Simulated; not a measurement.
# Charge state 0 of V_F in NaF (Fm-3m)

How does the lattice of NaF (Fm-3m) respond to V_F at charge 0, and which states lie at the filling edge? The model is a cell of 54 host atoms with 1 F taken out.

Main program and level: unnamed code; plane-wave PAW DFT, PBEsol, HSE06 and PBE0 form with 0.526 exact exchange; relaxation and single points of a defect supercell.

Most raw output is cut from this account.

## 1. Set-up

The cell holds 53 atoms: 27 Na and 26 F. Cell: a = 9.816 Å, b = 9.816 Å, c = 9.816 Å, α = 60.0°, β = 60.0°, γ = 60.0°. It derives from NaF (space group Fm-3m). Nearest the centre at fractional (0.500, 0.500, 0.500): Na50 at 2.31 Å, Na46 at 2.31 Å, Na28 at 2.31 Å, Na44 at 2.31 Å, Na34 at 2.31 Å, Na32 at 2.31 Å, F26 at 3.27 Å, F43 at 3.27 Å.

Coordinates:

```xyz
53
Lattice="0.0000 6.9412 6.9412 6.9412 0.0000 6.9412 6.9412 6.9412 0.0000" Properties=species:S:1:pos:R:3 pbc="T T T"
Na    0.0000    0.0000    0.0000
F     2.3138    2.3138    2.3138
Na    2.3137    2.3137    0.0000
F     4.6275    4.6275    2.3138
Na    4.6275    4.6275    0.0000
F     6.9412    6.9412    2.3138
Na    2.3137    0.0000    2.3137
F     4.6275    2.3138    4.6275
Na    4.6274    2.3137    2.3137
F     6.9412    4.6275    4.6275
Na    6.9412    4.6275    2.3137
F     9.2550    6.9412    4.6275
Na    4.6275    0.0000    4.6275
F     6.9412    2.3138    6.9412
Na    6.9412    2.3137    4.6275
F     9.2550    4.6275    6.9412
Na    9.2550    4.6275    4.6275
F    11.5687    6.9412    6.9412
Na    0.0000    2.3137    2.3137
F     2.3138    4.6275    4.6275
Na    2.3137    4.6274    2.3137
F     4.6275    6.9412    4.6275
Na    4.6275    6.9412    2.3137
F     6.9412    9.2550    4.6275
Na    2.3137    2.3137    4.6274
F     4.6275    4.6275    6.9412
Na    4.6274    4.6274    4.6274
Na    6.9412    6.9412    4.6274
F     9.2550    9.2550    6.9412
Na    4.6275    2.3137    6.9412
F     6.9412    4.6275    9.2550
Na    6.9412    4.6274    6.9412
F     9.2550    6.9412    9.2550
Na    9.2550    6.9412    6.9412
F    11.5687    9.2550    9.2550
Na    0.0000    4.6275    4.6275
F     2.3138    6.9412    6.9412
Na    2.3137    6.9412    4.6275
F     4.6275    9.2550    6.9412
Na    4.6275    9.2550    4.6275
F     6.9412   11.5687    6.9412
Na    2.3137    4.6275    6.9412
F     4.6275    6.9412    9.2550
Na    4.6274    6.9412    6.9412
F     6.9412    9.2550    9.2550
Na    6.9412    9.2550    6.9412
F     9.2550   11.5687    9.2550
Na    4.6275    4.6275    9.2550
F     6.9412    6.9412   11.5687
Na    6.9412    6.9412    9.2550
F     9.2550    9.2550   11.5687
Na    9.2550    9.2550    9.2550
F    11.5687   11.5687   11.5687
```

Known beforehand: the electronic dielectric constant, 1.90, and the static one, 5.29, computed on the host (DFPT, PBEsol).

The cell's shortest repeat is 9.8 Å.

The run is spin-polarised, with the moment locked to 1 μB.

## 2. Relaxing the atoms, PBEsol

Random displacements of about 0.05 Å break the site symmetry at the start, so that the relaxation can reach a distorted minimum if there is one. Forces are taken at one point at (¼, ¼, ¼). The electron count is odd, so at least one spin is unpaired; this run locks the moment at 1 μB.

q0_M1.relax/input.yaml

```yaml
crystal:
  lattice:
    - [0.0, 2.31374787, 2.31374787]
    - [2.31374787, 0.0, 2.31374787]
    - [2.31374787, 2.31374787, 0.0]
  atoms:
    - { symbol: Na, position: [0.0, 0.0, 0.0] }
    - { symbol: F, position: [0.5, 0.5, 0.5] }
  supercell: [3, 3, 3]
  defects: [{ vacancy: 27 }]
basis:
  ecutwfc: 420
  xc_grid: 2
hamiltonian:
  xc: pbesol
kpoints:
  mp_grid: { grid: [1, 1, 1], shift: [0.25, 0.25, 0.25] }
magnetization:
  spin_polarized: true
  initial_magnetization: 1
  spin_locking: { lock_magnetization: hard }
scf:
  occupations: { method: fixed }
  max_iter: 60
output:
  forces: true
  charged_corrections:
    epsilon: 1.9
    static_epsilon: 5.29
    defect_position: [0.5, 0.5, 0.5]
relax:
  f_tol: 0.02
  max_steps: 60
  random_displacement: { amplitude: 0.05, seed: 2498 }
checkpoint:
  write: "../q0_M1.relax.run"
  compress: false
  write_wavefunctions: true
  write_every: 100000
```

The run is started by

```
$ dft run input.yaml --threads 32 --pin off --max-ram 84787MiB --backend cuda --events-out ev --progress --plain --runs-dir out --max-vram 78GiB
```

The job ended after 2.8 s (1 × NVIDIA GB200 with 32 threads of Arm Neoverse V2, shared host; peak memory 1.4 GiB).

Step by step:

```csv
step,energy less that of the first step (eV),largest force component (eV/Å)
1,0.0000,0.4401
2,-0.1895,0.1947
3,-0.2924,0.0058
4,-0.2924,0.0058
```

The atoms that moved most (Å, from the sites as typed, ahead of the random displacement, the mean shift of all atoms taken out):

```
atom      dx      dy      dz  length
Na46   0.000   0.075   0.000   0.075
Na44  -0.074   0.000   0.001   0.074
Na34   0.074   0.000  -0.001   0.074
Na32   0.000  -0.074  -0.001   0.074
Na28   0.001  -0.001  -0.074   0.074
Na50   0.000   0.002   0.073   0.073
 F14   0.000  -0.017   0.001   0.017
 F41  -0.001   0.017   0.000   0.017
```

The largest force component ends at 0.0058 eV/Å, within the tolerance of 0.02 eV/Å. The energy fell by 0.29 eV, counted from the randomly displaced start.

The atoms nearest to the centre after the run:

```csv
atom,distance (Å)
Na44,2.383
Na28,2.386
Na32,2.386
Na50,2.388
Na46,2.390
Na34,2.394
F22,3.273
F39,3.275
F26,3.275
F10,3.276
F43,3.276
F24,3.277
F31,3.278
F45,3.281
F12,3.281
F16,3.282
```

## 3. Relaxation, HSE06

A change of functional changes the forces, most of all where a carrier localises, so the structure is relaxed again under HSE06.

The sampling is now the zone centre alone.

q0_M1.hrelax/input.yaml

```yaml
crystal:
  checkpoint: "../q0_M1.relax.run"
  host: checkpoint
basis:
  ecutwfc: 420
  xc_grid: 2
hamiltonian:
  xc: hse06
kpoints:
  mp_grid: { grid: [1, 1, 1] }
magnetization:
  spin_polarized: true
  initial_magnetization: 1
  spin_locking: { lock_magnetization: hard }
scf:
  occupations: { method: fixed }
  max_iter: 60
output:
  forces: true
  charged_corrections:
    epsilon: 1.9
    static_epsilon: 5.29
    defect_position: [0.5, 0.5, 0.5]
relax:
  f_tol: 0.03
  max_steps: 40
  escape_saddle: false
checkpoint:
  read: "../q0_M1.relax.run"
  write: "../q0_M1.hrelax.run"
  compress: false
  write_wavefunctions: true
  write_every: 100000
```

Run time: 7.6 s. Hardware: 1 × NVIDIA GB200 with 32 threads; peak memory 1.4 GiB; 23 s of CPU time.

No atom moved by 0.005 Å in the relaxation.

The largest force component ends at 0.0079 eV/Å, within the tolerance of 0.03 eV/Å. The energy fell by 0.00 eV.

Neighbours of the ideal centre at the end:

```
atom  distance (Å)
Na44         2.378
Na28         2.381
Na32         2.382
Na50         2.384
Na46         2.385
Na34         2.389
 F22         3.275
 F26         3.276
 F39         3.277
 F10         3.277
 F43         3.277
 F24         3.279
 F31         3.280
 F45         3.282
 F12         3.282
 F16         3.283
```

## 4. Levels and charges at this geometry

This run also reports how far each state near the gap is spread, and the spin density at the nuclei.

q0_M1.hyb/input.yaml

```yaml
crystal:
  checkpoint: "../q0_M1.hrelax.run"
  host: checkpoint
basis:
  ecutwfc: 420
  xc_grid: 2
hamiltonian:
  xc: hse06
kpoints:
  mp_grid: { grid: [1, 1, 1] }
magnetization:
  spin_polarized: true
  initial_magnetization: 1
  spin_locking: { lock_magnetization: hard }
scf:
  occupations: { method: fixed }
  max_iter: 60
output:
  forces: true
  charged_corrections:
    epsilon: 1.9
    static_epsilon: 5.29
    defect_position: [0.5, 0.5, 0.5]
  eigenvalues: true
  eigenstates: { localisation: true }
  efg: {}
checkpoint:
  read: "../q0_M1.hrelax.run"
  write: "../q0_M1.hyb.run"
  compress: false
  write_wavefunctions: false
  write_every: 100000
```

Wall time 6.2 s (1 × NVIDIA GB200 with 32 threads); peak memory 1.7 GiB; 66 s of CPU time.

From eigenstates.tsv, first k-point; energies on the run's zero. The participation number counts the atoms that a state is spread over, of 53; bands count from 0.

| spin | band | energy (eV) | occupation | participation | largest share on | share |
| --- | --- | --- | --- | --- | --- | --- |
| down | 206 | -0.916 | 1.00 | 15.2 | F10 | 0.09 |
| down | 207 | -0.916 | 1.00 | 15.0 | F22 | 0.09 |
| down | 208 | -0.916 | 1.00 | 15.1 | F24 | 0.09 |
| down | 209 | -0.752 | 1.00 | 26.5 | F35 | 0.05 |
| down | 210 | -0.752 | 1.00 | 26.6 | F20 | 0.05 |
| down | 211 | -0.752 | 1.00 | 26.5 | F47 | 0.05 |
| down | 212 | 7.039 | 0.00 | 19.9 | Na50 | 0.09 |
| down | 213 | 8.769 | 0.00 | 34.7 | Na50 | 0.06 |
| down | 214 | 10.343 | 0.00 | 23.8 | Na32 | 0.10 |
| down | 215 | 10.343 | 0.00 | 22.0 | Na34 | 0.11 |
| down | 216 | 10.343 | 0.00 | 22.2 | Na28 | 0.11 |
| up | 207 | -0.925 | 1.00 | 15.6 | F22 | 0.10 |
| up | 208 | -0.925 | 1.00 | 15.6 | F24 | 0.10 |
| up | 209 | -0.758 | 1.00 | 26.3 | F47 | 0.05 |
| up | 210 | -0.758 | 1.00 | 26.4 | F2 | 0.05 |
| up | 211 | -0.758 | 1.00 | 26.3 | F35 | 0.05 |
| up | 212 | 5.587 | 1.00 | 10.4 | Na50 | 0.13 |
| up | 213 | 8.339 | 0.00 | 50.4 | Na1 | 0.03 |
| up | 214 | 10.084 | 0.00 | 16.7 | Na34 | 0.14 |
| up | 215 | 10.084 | 0.00 | 17.1 | Na32 | 0.14 |
| up | 216 | 10.085 | 0.00 | 16.7 | Na28 | 0.14 |
| up | 217 | 10.715 | 0.00 | 29.6 | F24 | 0.06 |

Under HSE06 at the zone centre alone, the highest filled state is spin up, spread over 10 of 53 atoms, and the lowest empty one, 1.45 eV above it, is spin down, spread over 20 of 53 atoms.

The largest moments in the atoms' spheres: Na50 0.01, Na32 0.01, Na34 0.01, Na28 0.01, Na44 0.01, Na46 0.01 μB.

Isotropic hyperfine couplings from the contact spin densities (Fermi contact term with core polarisation, no dipolar part), the largest:

```
atom  isotope  distance from the centre (Å)  contact spin density (e/Å³)  A (MHz)
 F31      19F                          3.28                        0.244    152.1
 F33      19F                          3.28                        0.244    152.1
 F43      19F                          3.28                        0.244    152.0
 F24      19F                          3.28                        0.244    151.9
 F10      19F                          3.28                        0.244    151.9
 F39      19F                          3.28                        0.244    151.9
 F16      19F                          3.28                        0.244    151.9
 F12      19F                          3.28                        0.244    151.9
 F45      19F                          3.28                        0.244    151.9
 F26      19F                          3.28                        0.244    151.8
```

## 5. Single point

The energy is taken again at one point at (¼, ¼, ¼), on the same structure.

The sampling is now one point at (¼, ¼, ¼).

q0_M1.hybq/input.yaml, as its differences from q0_M1.hyb/input.yaml of step 4:

```diff
@@ -9,3 +9,3 @@
 kpoints:
-  mp_grid: { grid: [1, 1, 1] }
+  mp_grid: { grid: [1, 1, 1], shift: [0.25, 0.25, 0.25] }
 magnetization:
@@ -24,7 +24,5 @@
   eigenvalues: true
-  eigenstates: { localisation: true }
-  efg: {}
 checkpoint:
   read: "../q0_M1.hrelax.run"
-  write: "../q0_M1.hyb.run"
+  write: "../q0_M1.hybq.run"
   compress: false
```

Elapsed: 7.3 s, on 1 × NVIDIA GB200 with 32 threads; peak memory 1.8 GiB.

Under HSE06 at one point at (¼, ¼, ¼) the largest force component on this structure is 0.04 eV/Å. Filled and empty levels lie 1.56 eV apart.

The largest moments in the atoms' spheres: Na50 0.01, Na32 0.01, Na34 0.01, Na28 0.01, Na44 0.01, Na46 0.01 μB.

## 6. Single point, PBE0 form with 0.526 exact exchange

PBE0 form with 0.526 exact exchange on the same structure is run to see how far the result rests on the functional; the sampling changes too, to the zone centre alone, so differences hold both changes.

The sampling is now the zone centre alone.

q0_M1.hyb2/input.yaml, as its differences from q0_M1.hybq/input.yaml of step 5:

```diff
@@ -7,5 +7,5 @@
 hamiltonian:
-  xc: hse06
+  xc: { preset: pbe0, exx: 0.526 }
 kpoints:
-  mp_grid: { grid: [1, 1, 1], shift: [0.25, 0.25, 0.25] }
+  mp_grid: { grid: [1, 1, 1] }
 magnetization:
@@ -26,3 +26,3 @@
   read: "../q0_M1.hrelax.run"
-  write: "../q0_M1.hybq.run"
+  write: "../q0_M1.hyb2.run"
   compress: false
```

Wall time 5.9 s (1 × NVIDIA GB200 with 32 threads); peak memory 1.6 GiB; 14 s of CPU time.

Under PBE0 form with 0.526 exact exchange at the zone centre alone the largest force component on this structure is 0.04 eV/Å. Filled and empty levels lie 3.94 eV apart, against 1.45 eV under HSE06 at the same k-points.

The largest moments in the atoms' spheres: Na50 0.01, Na32 0.01, Na28 0.01, Na34 0.01, Na44 0.01, Na46 0.01 μB.

From the caveats of place-levels on the PBE0 form with 0.526 exact exchange run of this state at the zone centre alone, each cut to its opening words:

- charge 0 (1 μB): its only k-point is the zone centre, where a defect's energies can be off by tenths of an eV or more
- charge 0 (1 μB): its alignment with the host at atomic sites is doubtful: the cell is too small to show whether the defect's potential has decayed: take a larger one
- charge 0 (1 μB): flagged: stability check not made

## 7. Summary of results

```
charge                                                                 : 0
total moment                                                           : 1.00 μB, locked in the input
energy gained in the first finished relaxation of this state as set up : 0.29 eV, from the randomly displaced start
largest displacement from the ideal sites (HSE06)                      : 0.07 Å, counted against the far atoms
atoms nearest to the centre (HSE06)                                    : Na 2.38, Na 2.38, Na 2.38, Na 2.38, Na 2.39, Na 2.39 Å
highest filled state at the first k-point                              : spin up, spread over 10 of 53 atoms
lowest empty state at the first k-point                                : 1.45 eV above it, spin down, spread over 20 of 53 atoms
largest moment in an atom's sphere                                     : 0.01 μB on Na50, 2.4 Å from the centre; 5 others come within a tenth of that
largest contact hyperfine coupling                                     : 152 MHz (19F, F31)
largest moment in an atom's sphere                                     : 0.01 μB on Na50, 2.4 Å from the centre; 5 others come within a tenth of that
largest moment in an atom's sphere                                     : 0.01 μB on Na50, 2.4 Å from the centre; 5 others come within a tenth of that
```

**Reading.** At charge 0 the cell relaxes by 0.29 eV from its start (a figure that depends in part on that start) in its first finished relaxation; after the last one (HSE06) atoms stand up to 0.07 Å from the ideal sites; at the first k-point the highest filled state is spread over 10 of 53 atoms and the lowest empty one lies 1.45 eV above it. place-levels (PBE0 form with 0.526 exact exchange) holds charge 0 at 1 μB, and puts (+1/0) at 9.18 eV and (0/−1) at 10.93 eV above the valence top, with a gap of 12.63 eV. The energy fell by 0.292 eV from the randomly displaced start; against the sites as typed, Na46 ends farthest off, by 0.08 Å, once the mean shift is taken out. Keep in mind: sampling at the zone centre alone can move energies of charged and open-shell states by tenths of an eV or more in cells of this size; the structures are those of HSE06.

[Logs are printed without paths, hosts, clocks, repeated set-up lines and the standing remarks that a program may print on its own settings, such as how far it seeks lower states.]

[Hosts, paths, dates, database ids (printed as entryN), source tags and the programs' standing remarks are cut or masked in the printed files.]

[A defect's name tells the site on which it was built; relaxed atoms can leave that site.]

[For some hosts the program warned that the k-mesh of the response run may be too coarse for force constants and the static dielectric constant; such warnings are not shown here.]
